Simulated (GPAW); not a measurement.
## Optical spectrum of CsBr, level by level

Aim: to see which settings the spectrum of CsBr depends on, and what each costs. The cell comes from an older database entry, whose edges can differ from later determinations, mostly by under a per cent.

Main program and level: GPAW 26.7.0; DFT, PBE, plane-wave PAW (GPAW data sets), scalar-relativistic, RPA, optical limit.

This is a report of a sequence of runs, with most program output left out.

The database entry behind the starting cell differs from later determinations by our own check (0.1 to 0.3 % short, probably kX units), so it need not match the best structure at ambient conditions.

## (1) The starting structure

The structure is cubic, space group Pm-3m (No. 221). Conventional cell: a = 4.286 Å, b = 4.286 Å, c = 4.286 Å, α = 90.00°, β = 90.00°, γ = 90.00°. Nearest to Cs lie 8 Br at 3.71 Å. Br has 8 Cs at 3.71 Å nearest. Farther neighbours and most contacts between anions are not listed.

## (2) Ground state

The self-consistent density comes first; it also tells whether there is a gap, which decides the occupations and the need for a Drude term.

This step: DFT, PBE, plane-wave PAW (GPAW data sets), scalar-relativistic, ground state (GPAW 26.7.0).

gs.py reads:

```python
from ase import Atoms
from ase.dft.bandgap import bandgap
from gpaw import GPAW, PW, FermiDirac

atoms = Atoms(['Cs', 'Br'],
              cell=[[4.286000000000, 0.000000000000, 0.000000000000],
                    [0.000000000000, 4.286000000000, 0.000000000000],
                    [0.000000000000, 0.000000000000, 4.286000000000]],
              scaled_positions=[[0.000000000000, 0.000000000000, 0.000000000000],
                                [0.500000000000, 0.500000000000, 0.500000000000]],
              pbc=[True, True, True])
atoms.calc = GPAW(mode=PW(500), xc='PBE', kpts={'size': (5, 5, 5), 'gamma': True},
                  occupations=FermiDirac(0.05), maxiter=150, txt='gs.txt')
print('energy (eV)', atoms.get_potential_energy())
print('Fermi level (eV)', atoms.calc.get_fermi_level())
print('valence electrons', atoms.calc.get_number_of_electrons())
print('gap (eV)', bandgap(atoms.calc, output=None)[0])
print('direct gap (eV)', bandgap(atoms.calc, direct=True, output=None)[0])
atoms.calc.write('gs.gpw')
```

On the command line:

```console
OMP_NUM_THREADS=1 python gs.py
```

The job ended after 4.5 s (1 thread of Arm Neoverse V1, shared host; peak memory 0.14 GiB).

Read-outs, printed or worked out from the files:

```
energy                 : -5.964 eV
Fermi energy           : 4.165 eV
gap on the k-mesh      : 4.530 eV
direct gap on the mesh : 4.530 eV
electrons              : 16
```

There is a gap, 4.53 eV on this mesh (points off the mesh can give less), so no carriers' term is needed.

## (3) Bands for the response

The response needs many more empty bands than the density does.

This step: DFT, PBE, plane-wave PAW (GPAW data sets), scalar-relativistic, bands at fixed density (GPAW 26.7.0).

nscf.py reads:

```python
from ase.dft.bandgap import bandgap
from gpaw import GPAW, FermiDirac

calc = GPAW('gs.gpw').fixed_density(kpts={'size': (8, 8, 8), 'gamma': True}, nbands=52, convergence={'bands': 46},
                                    occupations=FermiDirac(0.001), txt='nscf.txt')
print('gap (eV)', bandgap(calc, output=None)[0])
print('direct gap (eV)', bandgap(calc, direct=True, output=None)[0])
print('top band over the Fermi level (eV)', min(calc.get_eigenvalues(kpt=k)[45] for k in range(len(calc.get_ibz_k_points()))) - calc.get_fermi_level())
calc.write('full.gpw', mode='all')
```

On the command line:

```console
OMP_NUM_THREADS=1 python nscf.py
```

Run time: 85 s. Hardware: 1 thread; peak memory 0.22 GiB.

## (4) Dielectric function, RPA

Transitions between filled and empty bands, summed over the zone, give the optical response, so mesh, band count and broadening shape it.

The induced potential is part of this response.

This step: DFT, PBE, plane-wave PAW (GPAW data sets), scalar-relativistic, RPA, optical limit (GPAW 26.7.0).

df.py reads:

```python
from gpaw.response.df import DielectricFunction

df = DielectricFunction('full.gpw', frequencies={'type': 'nonlinear', 'domega0': 0.03, 'omega2': 8},
                        ecut=60,
                        eta=0.15,
                        nbands=46,
                        txt='df.txt')
for direction in ['x']:
    df.get_dielectric_function(xc='RPA', direction=direction, filename=f'df_{direction}.csv')
```

On the command line:

```console
OMP_NUM_THREADS=1 python df.py
```

Wall time 11 s (1 thread); peak memory 0.35 GiB.

This step gave:

| Property | Result |
| --- | --- |
| electronic dielectric constant ε∞, mean over x, y and z (by symmetry where fewer were run) | 2.834 |
| main peak of Im epsilon, first axis | 6.726 eV |

The Im ε, E ∥ x has structure finer than the step of the table below, so its rows give means over 0.5 eV, whole bins alone (the curve runs from 0 to 21.9 eV). Peaks (eV: height): 6.71: 4.10, 8.58: 3.38, 13.17: 2.39, 16.54: 2.35, 19.69: 1.34.

Values under the direct gap are tails of Lorentzian lines. The Im ε, E ∥ x by photon energy; means over each step:

photon energy (eV), Im ε, E ∥ x and a bar:
```
      0.5       0.00 
      1.0       0.01 
      1.5       0.01 
      2.0       0.02 
      2.5       0.03 
      3.0       0.04 
      3.5       0.05 
      4.0       0.09 #
      4.5       0.22 ##
      5.0       0.60 #####
      5.5       1.13 #########
      6.0       2.19 ##################
      6.5       3.67 ##############################
      7.0       3.20 ##########################
      7.5       2.64 ######################
      8.0       2.47 ####################
      8.5       3.20 ##########################
      9.0       2.71 ######################
      9.5       1.74 ##############
     10.0       1.18 ##########
     10.5       0.83 #######
     11.0       0.80 #######
     11.5       1.01 ########
     12.0       1.63 #############
     12.5       2.13 #################
     13.0       2.22 ##################
     13.5       1.95 ################
     14.0       1.65 #############
     14.5       1.47 ############
     15.0       1.42 ############
     15.5       1.52 ############
     16.0       1.67 ##############
     16.5       2.17 ##################
     17.0       1.18 ##########
     17.5       0.71 ######
     18.0       0.66 #####
     18.5       0.75 ######
     19.0       0.76 ######
     19.5       1.01 ########
     20.0       1.08 #########
     20.5       0.73 ######
     21.0       0.57 #####
     21.5       0.50 ####
```

## (5) ALDA kernel

The adiabatic LDA kernel adds short-range exchange and correlation to the response; in crystals it binds no excitons.

This step: DFT, PBE, plane-wave PAW (GPAW data sets), scalar-relativistic, linear-response TDDFT with the ALDA kernel, optical limit (GPAW 26.7.0).

df.py: that of step 4 with these lines changed.

```diff
@@ -8,2 +8,2 @@
 for direction in ['x']:
-    df.get_dielectric_function(xc='RPA', direction=direction, filename=f'df_{direction}.csv')
+    df.get_dielectric_function(xc='ALDA', direction=direction, filename=f'df_{direction}.csv')
```

On the command line:

```console
OMP_NUM_THREADS=1 python df.py
```

Run time: 15 s. Hardware: 1 thread; peak memory 1.1 GiB.

Read-outs, printed or worked out from the files:

| Quantity | Value |
| --- | --- |
| electronic dielectric constant ε∞, mean over x, y and z (by symmetry where fewer were run) | 3.030 |
| main peak of Im epsilon, first axis | 6.646 eV |

The Im ε has structure finer than the step of the table below, so its rows give means over 0.5 eV, whole bins alone (the curve runs from 0 to 21.9 eV). Peaks (eV: height): base run 6.71: 4.10, 8.58: 3.38, 13.17: 2.39, 16.54: 2.35, 19.69: 1.34; ALDA kernel 6.66: 4.82, 8.58: 3.38, 12.10: 2.66, 16.34: 2.33, 19.57: 1.23.

The runs together. The Im ε by photon energy; means over each step:

```csv
photon energy (eV),base run,ALDA kernel
0.5,0.00390,0.00463
1.0,0.00804,0.00959
1.5,0.0127,0.0152
2.0,0.0184,0.0221
2.5,0.0258,0.0312
3.0,0.0361,0.0441
3.5,0.0526,0.0651
4.0,0.0869,0.110
4.5,0.215,0.279
5.0,0.604,0.821
5.5,1.13,1.60
6.0,2.19,3.23
6.5,3.67,4.69
7.0,3.20,3.24
7.5,2.64,2.62
8.0,2.47,2.59
8.5,3.20,3.24
9.0,2.71,2.59
9.5,1.74,1.58
10.0,1.18,1.16
10.5,0.831,0.866
11.0,0.803,0.907
11.5,1.01,1.33
12.0,1.63,2.29
12.5,2.13,2.42
13.0,2.22,2.43
13.5,1.95,2.05
14.0,1.65,1.68
14.5,1.47,1.59
15.0,1.42,1.75
15.5,1.52,1.80
16.0,1.67,1.99
16.5,2.17,1.99
17.0,1.18,0.847
17.5,0.706,0.628
18.0,0.658,0.689
18.5,0.750,0.867
19.0,0.762,0.917
19.5,1.01,1.09
20.0,1.08,0.824
20.5,0.734,0.617
21.0,0.570,0.504
21.5,0.500,0.477
```

ε∞ goes from 2.83 to 3.03 and the main peak goes from 6.73 to 6.65 eV, at about the same cost with the bands' step included (this step alone took 15 s, against 11 s).

## (6) Summary of results

```
electronic dielectric constant ε∞, mean over x, y and z (by symmetry where fewer were run) (RPA) : 2.83
main peak of Im epsilon, first axis                                                              : 6.73 eV
```

What this shows: ε∞ moves in “ALDA kernel” (+7 %). On the mesh the gap is 4.53 eV and the least direct gap 4.53 eV. In the base spectrum excitons and phonon-assisted transitions are missing; PBE gaps are as a rule too small, which pulls the onset down and ε∞ up. Spin-orbit coupling is left out although heavy atoms are present. The sum runs over mesh points, so small or evenly spaced maxima can still be ripples of the mesh.

[Machine, clock and banner lines and Python warnings are left out of the logs.]

[Logs are printed without paths, hosts, clocks, repeated set-up lines and the standing remarks that a program may print on its own settings, such as how far it seeks lower states.]

[Hosts, paths, dates, database ids (printed as entryN), source tags and the programs' standing remarks are cut or masked in the printed files.]
